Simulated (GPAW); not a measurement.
## Bands by layer and vacuum level of bilayer T-HfS2

Wanted: the bands by layer, the work function or ionisation potential, and valence spectra of bilayer T-HfS2. Spin–orbit coupling is left out of the bands unless a step names it.

Main program and level: GPAW 26.7.0; DFT, PBEsol, PAW datasets of GPAW, plane waves, scalar-relativistic.

**1. Set-up**

The cell holds 6 atoms: 4 S and 2 Hf. Its edges and angles: a = 3.640 Å, b = 3.640 Å, c = 23.914 Å, α = 90.0°, β = 90.0°, γ = 120.0°. It derives from HfS2. How the cell was made: sheets cut from a layered crystal; 2 sheets. Regions: L1, 1 atom (1 S); L2, 1 atom (1 Hf); L3, 1 atom (1 S); rest, 3 atoms (2 S and 1 Hf). Vacuum lies along c.

Coordinates:

```cif
data_structure
_symmetry_space_group_name_H-M 'P 1'
_symmetry_Int_Tables_number 1
_cell_length_a 3.6397
_cell_length_b 3.6397
_cell_length_c 23.9144
_cell_angle_alpha 90.000
_cell_angle_beta 90.000
_cell_angle_gamma 120.000
_cell_volume 274.35
loop_
_atom_site_label
_atom_site_type_symbol
_atom_site_fract_x
_atom_site_fract_y
_atom_site_fract_z
_atom_site_occupancy
S1 S 0.33333 0.66667 0.68638 1
Hf2 Hf 0.00000 0.00000 0.62661 1
S3 S 0.66667 0.33333 0.56684 1
S4 S 0.33333 0.66667 0.43316 1
Hf5 Hf 0.00000 0.00000 0.37339 1
S6 S 0.66667 0.33333 0.31362 1
```

**2. Relaxing the atoms**

The cut or typed positions aren't at rest, and spectra shift with geometry, so the relaxation comes first.

run.py

```python
import json
import numpy as np
from ase import Atoms
from ase.parallel import paropen
from gpaw import GPAW, PW, FermiDirac, Mixer, MixerDif, setup_paths
from ase.constraints import FixAtoms
from ase.optimize import BFGS

setup_paths.insert(0, '.')
atoms = Atoms(['S', 'Hf', 'S', 'S', 'Hf', 'S'],
              cell=[[3.639664, 0.0, 0.0], [-1.819832, 3.152042, 0.0], [0.0, 0.0, 23.914369]],
              scaled_positions=[[0.333333, 0.666667, 0.686381], [0.0, 0.0, 0.626609], [0.666667, 0.333333, 0.566838], [0.333333, 0.666667, 0.433162], [0.0, 0.0, 0.373391], [0.666667, 0.333333, 0.313619]],
              pbc=(True, True, True))
params = dict(mode=PW(420),
              xc='PBEsol',
              kpts={'size': (6, 6, 1), 'gamma': True},
              occupations=FermiDirac(0.02),
              nbands=-8,
              maxiter=200,
              txt='gs.txt',
              mixer=Mixer(0.05, 8, 80))
atoms.calc = calc = GPAW(**params)
opt = BFGS(atoms, trajectory='relax.traj', logfile='relax.log')
done = opt.run(fmax=0.03, steps=45)
atoms.get_potential_energy()
ef = calc.get_fermi_level()
nk, ns = len(calc.get_ibz_k_points()), calc.get_number_of_spins()
out = dict(free=atoms.get_potential_energy(force_consistent=True), ef=ef, nel=calc.get_number_of_electrons(), cell=atoms.cell[:], frac=atoms.get_scaled_positions(wrap=False),
           eig=[[calc.get_eigenvalues(k, s) for k in range(nk)] for s in range(ns)], forces=atoms.get_forces(apply_constraint=False), done=bool(done))
out['v'] = calc.get_electrostatic_potential().mean(axis=(0, 1))
with paropen('out.json', 'w') as f:
    json.dump(out, f, default=lambda a: a.tolist())
```

On the command line:

```
> gpaw-setup -f PBEsol S > setup.log
> gpaw-setup -f PBEsol Hf > setup.log
> OMP_NUM_THREADS=1 mpirun -n 4 gpaw python run.py > run.log
```

Numbers of over 12 decimals in the logs are rounded to 6 here.

The program printed:

```text
__  _  _
 | _ |_)|_||  |
 |__||  | ||/\| - 26.7.0

units:  Angstrom and eV
cores:  4
OpenMP: True

Versions:

Paths:

Git-hashes:

OMP_NUM_THREADS: 1

Environment variables:
  GPAW_CPUPY:          False
  GPAW_DEBUG:          False
  GPAW_MPI_BACKEND:    cgpaw
  GPAW_MPI_OPTIONS:    None
  GPAW_NO_C_EXTENSION: False
  GPAW_NO_GPU_MPI:     False
  GPAW_TRACE:          False
  GPAW_USE_GPUS:       False

Input parameters:
  mode=PW(ecut=420.0),
  kpts=MonkhorstPack(size=(6, 6, 1), gamma=True),
  maxiter=200,
  mixer=Pulay(name='pulay', nmaxold=8, beta=0.05, weight=80, sigma=0.015, g_ss=None),
  nbands=-8,
  occupations=Occupations(name='fermi-dirac', width=0.02, fixmagmom=False),
  xc=XC(name='PBEsol')

Diagonalizing LCAO Hamiltonian
Converting LCAO to pw mode

        S

       Hf
            S

        S

       Hf

            S

Atoms  # Å, Bohr magnetons
|   | symbol |         x |        y |         z |    initial magnetic moments |
|---|--------|-----------|----------|-----------|-----------------------------|
| 0 |      S | -0.000002 | 2.101362 | 16.414369 | ( 0.0000,  0.0000,  0.0000) |
| 1 |     Hf |  0.000000 | 0.000000 | 14.984959 | ( 0.0000,  0.0000,  0.0000) |
| 2 |      S |  1.819834 | 1.050680 | 13.555573 | ( 0.0000,  0.0000,  0.0000) |
| 3 |      S | -0.000002 | 2.101362 | 10.358796 | ( 0.0000,  0.0000,  0.0000) |
| 4 |     Hf |  0.000000 | 0.000000 |  8.929410 | ( 0.0000,  0.0000,  0.0000) |
| 5 |      S |  1.819834 | 1.050680 |  7.500000 | ( 0.0000,  0.0000,  0.0000) |

Unit cell  # Å
| periodic |         x |        y |         z |   lengths |     angles |
|----------|-----------|----------|-----------|-----------|------------|
|      yes |  3.639664 | 0.000000 |  0.000000 |  3.639664 |  90.000000 |
|      yes | -1.819832 | 3.152042 |  0.000000 |  3.639664 |  90.000000 |
|      yes |  0.000000 | 0.000000 | 23.914369 | 23.914369 | 119.999996 |

Number of symmetries: 2
Symmetry operations  # r_c * U_cc + t_c -> r_c
|   | kind |            matrix            |
|---|------|------------------------------|
| 0 |  E   |  1, 0, 0,  0, 1, 0,  0, 0, 1 |
| 1 |  i   | -1, 0, 0,  0,-1, 0,  0, 0,-1 |

BZ-sampling:
  Number of BZ points: 36
  Number of IBZ points: 20

  Monkhorst-Pack size: [6, 6, 1]
  Monkhorst-Pack shift: [0.083333, 0.083333, 0.0]

K-points  # in reciprocal-cell coordinates
|     |                                coordinates |     weight |
|-----|--------------------------------------------|------------|
|   0 | (  0.00000000,   0.00000000,   0.00000000) | 0.02777778 |
|   1 | (  0.00000000,   0.16666667,   0.00000000) | 0.05555556 |
|   2 | (  0.00000000,   0.33333333,   0.00000000) | 0.05555556 |
|   3 | (  0.00000000,   0.50000000,   0.00000000) | 0.02777778 |
|   4 | (  0.16666667,  -0.33333333,   0.00000000) | 0.05555556 |
|   5 | (  0.16666667,  -0.16666667,   0.00000000) | 0.05555556 |
|   6 | (  0.16666667,   0.00000000,   0.00000000) | 0.05555556 |
|   7 | (  0.16666667,   0.16666667,   0.00000000) | 0.05555556 |
|   8 | (  0.16666667,   0.33333333,   0.00000000) | 0.05555556 |
|   9 | (  0.16666667,   0.50000000,   0.00000000) | 0.05555556 |
| ... |                                            |            |
|  19 | (  0.50000000,   0.50000000,   0.00000000) | 0.02777778 |

Plane wave coefficients: 5412
Cutoff: 420.0 eV

Spin-components: 1 (collinear spins)
Bands:           32
Projectors:      32
Spin-degeneracy: 2
Datatype:        complex128

  Storage: CPU
  Wave functions: 54_016_000 bytes (13_504_000 per core)
  Projectors: 43_888_000 bytes (10_972_000 per core)

Parallelization:
  kpt:    4
  domain: 1
  band:   1

Density:
  Valence electrons: 48.0
  Components: 1
  Grid points: [ 18  18 120]
  Charge: 0.0  # |e|

Potential:
  Grid points: [ 18  18 120]

species:
  S:
    name:    Sulfur
    Z:       16.0
    valence: 6
    core:    10
    charge:  0.0  # [|e|]
    compensation charges:
      type: gauss
      rc: 0.24  # [Å]
      lmax: 2
    cutoffs:
      filter: 1.77  # [Å]
      core: 1.66  # [Å]
    projectors
    | kind |    occ | energy [eV] | rcut [Å] |
    |------|--------|-------------|----------|
    |   3s |  2.000 |     -17.192 |    0.974 |
    |   3p |  4.000 |      -6.978 |    0.979 |
    |    s |        |      10.020 |    0.974 |
    |    p |        |      20.234 |    0.979 |
    |    d |        |       0.000 |    0.900 |

    Using partial waves for S as LCAO basis

  Hf:
    name:    Hafnium
    Z:       72.0
    valence: 12
    core:    60
    charge:  0.0  # [|e|]
    compensation charges:
      type: gauss
      rc: 0.41  # [Å]
      lmax: 2
    cutoffs:
      filter: 2.36  # [Å]
      core: 4.02  # [Å]
    projectors
    | kind |    occ | energy [eV] | rcut [Å] |
    |------|--------|-------------|----------|
    |   5s |  2.000 |     -66.855 |    1.397 |
    |   6s |  2.000 |      -5.120 |    1.397 |
    |   5p |  6.000 |     -35.615 |    1.307 |
    |   6p |  0.000 |      -1.375 |    1.307 |
    |   5d |  2.000 |      -2.724 |    1.334 |
    |    d |        |      24.487 |    1.334 |

    Using partial waves for Hf as LCAO basis

Reference energy: -862885.547954  # eV

eigensolver:
  PPCG
  Converge bands: occupied
  niter=2

density mixing:
  Pulay-Mixer
  Linear mixing parameters: 0.05
  Old densities: 8
  Fourier metric: weight=80, sigma=0.015

occupation numbers:
  Fermi-Dirac:
    width: 0.0200  # eV

poisson solver:
  ecut: 3360.0  # eV

xc functional:
  name: PBEsol with 2 nearest neighbor stencil

Initialization done in: 3.168 s

convergence criteria:
- Maximum [total energy] change in last 3 cyles: 0.0005 eV / valence electron
- Maximum integral of absolute [dens]ity change: 0.0001 electrons / valence electron
- Maximum integral of absolute [eigenst]ate change: 4e-08 eV^2 / valence electron
maximum number of iterations: 200

SCF iterations
|iter     |     time |      energy | eigst |  dens |
|---------|----------|-------------|-------|-------|
|iter:   1|       0s |  -44.587168 | -0.02 |       |
|iter:   2|       1s |  -44.256863 | -1.43 | -1.03 |
|iter:   3|       2s |  -43.123634 | -0.77 | -1.08 |
|iter:   4|       2s |  -43.048610 | -1.91 | -1.38 |
|iter:   5|       3s |  -43.008574 | -1.96 | -1.47 |
|iter:   6|       4s |  -43.018830 | -2.65 | -1.72 |
|iter:   7|       5s |  -43.012799c| -2.82 | -1.85 |
|iter:   8|       6s |  -43.013201c| -3.92 | -2.74 |
|iter:   9|       7s |  -43.013013c| -4.73 | -2.82 |
|iter:  10|       8s |  -43.012810c| -4.86 | -2.90 |
|iter:  11|       9s |  -43.012659c| -4.46 | -3.08 |
|iter:  12|      10s |  -43.012660c| -5.87 | -3.64 |
|iter:  13|      11s |  -43.012664c| -5.87 | -3.65 |
|iter:  14|      11s |  -43.012658c| -5.99 | -3.74 |
|iter:  15|      12s |  -43.012658c| -7.05 | -4.23c|
|iter:  16|      13s |  -43.012658c| -7.47c| -4.32c|

Converged in 16 steps
SCF loop duration: 14.203 s (0.888 s/step)
Energy contributions relative to reference atoms: (reference = -862885.547954)

Energy contributions:
  Kinetic:          36.247234
  Coulomb:         -41.975384
  Zero:             -0.671145
  External:          0.000000
  Xc:              -36.613363
  Entropy:          -0.000000
  Spinorbit:         0.000000
  ----------------------------
  Free energy:     -43.012658
  Extrapolated:    -43.012658

dipole moment: (-13.238926, -22.930496, -0.000190)  # |e|*Ang

Fermi level: -0.215
Eigenvalues  # (at kpt = [0.000, 0.000, 0.000])
| band index |      eig [eV] | occ [0-2] |
|------------|---------------|-----------|
|          0 |       -62.569 |     2.000 |
|        ... |               |           |
|         16 |        -3.466 |     2.000 |
|         17 |        -3.466 |     2.000 |
|         18 |        -1.989 |     2.000 |
|         19 |        -1.213 |     2.000 |
|         20 |        -0.817 |     2.000 |
|         21 |        -0.817 |     2.000 |
|         22 |        -0.772 |     2.000 |
|         23 |        -0.772 |     2.000 |
|         24 |         1.188 |     0.000 |
|         25 |         1.188 |     0.000 |
|         26 |         1.203 |     0.000 |
|         27 |         1.203 |     0.000 |
|         28 |         1.954 |     0.000 |
|         29 |         2.091 |     0.000 |
|         30 |         4.596 |     0.000 |
|         31 |         4.939 |     0.000 |

Gap: 1.193 eV
Transition (v -> c):
  (s=0, k=0, n=23, [0.00, 0.00, 0.00]) -> (s=0, k=19, n=24, [0.50, 0.50, 0.00])
Direct/indirect transitions are different
Direct gap: 1.960 eV
Transition at: (s=0, k=0, n=23, [0.00, 0.00, 0.00])

Forces  # eV/Ang
|        x |        y |        z |
|----------|----------|----------|
|  0.00001 |  0.00002 | -0.00926 |  # S    0
| -0.00000 | -0.00000 |  0.00648 |  # Hf   1
| -0.00001 | -0.00002 | -0.00953 |  # S    2
|  0.00001 |  0.00002 |  0.00953 |  # S    3
|  0.00000 |  0.00000 | -0.00648 |  # Hf   4
| -0.00001 | -0.00002 |  0.00926 |  # S    5

Force computation time: 0.149  # s
```

It took 20 s on 4 MPI ranks of Intel Xeon 6975P-C (Granite Rapids), shared host.

Hardly anything moved in the relaxation; the energy changed by under 0.2 meV an atom.

A gap read on the k-mesh alone can miss the band edges.

This step gave:

| Property | Result |
| --- | --- |
| free energy | -43.01 eV |
| Fermi energy | -0.2153 eV |
| gap on the k-mesh | 1.193 eV |
| ionisation potential, upper face | 6.388 eV |
| upper vacuum level less the lowest empty level (Kohn–Sham affinity) | 5.196 eV |
| ionisation potential, lower face | 6.388 eV |

(Part 1 of 2 ends here.)

[Logs are printed without paths, hosts, clocks, repeated set-up lines and the standing remarks that a program may print on its own settings, such as how far it seeks lower states.]

[Hosts, paths, dates, database ids (printed as entryN), source tags and the programs' standing remarks are cut or masked in the printed files.]

[Maps of the electrostatic potential energy from the unnamed code leave out the sawtooth potential of an applied field or a dipole correction, so their vacuum need not be flat; work functions include it.]
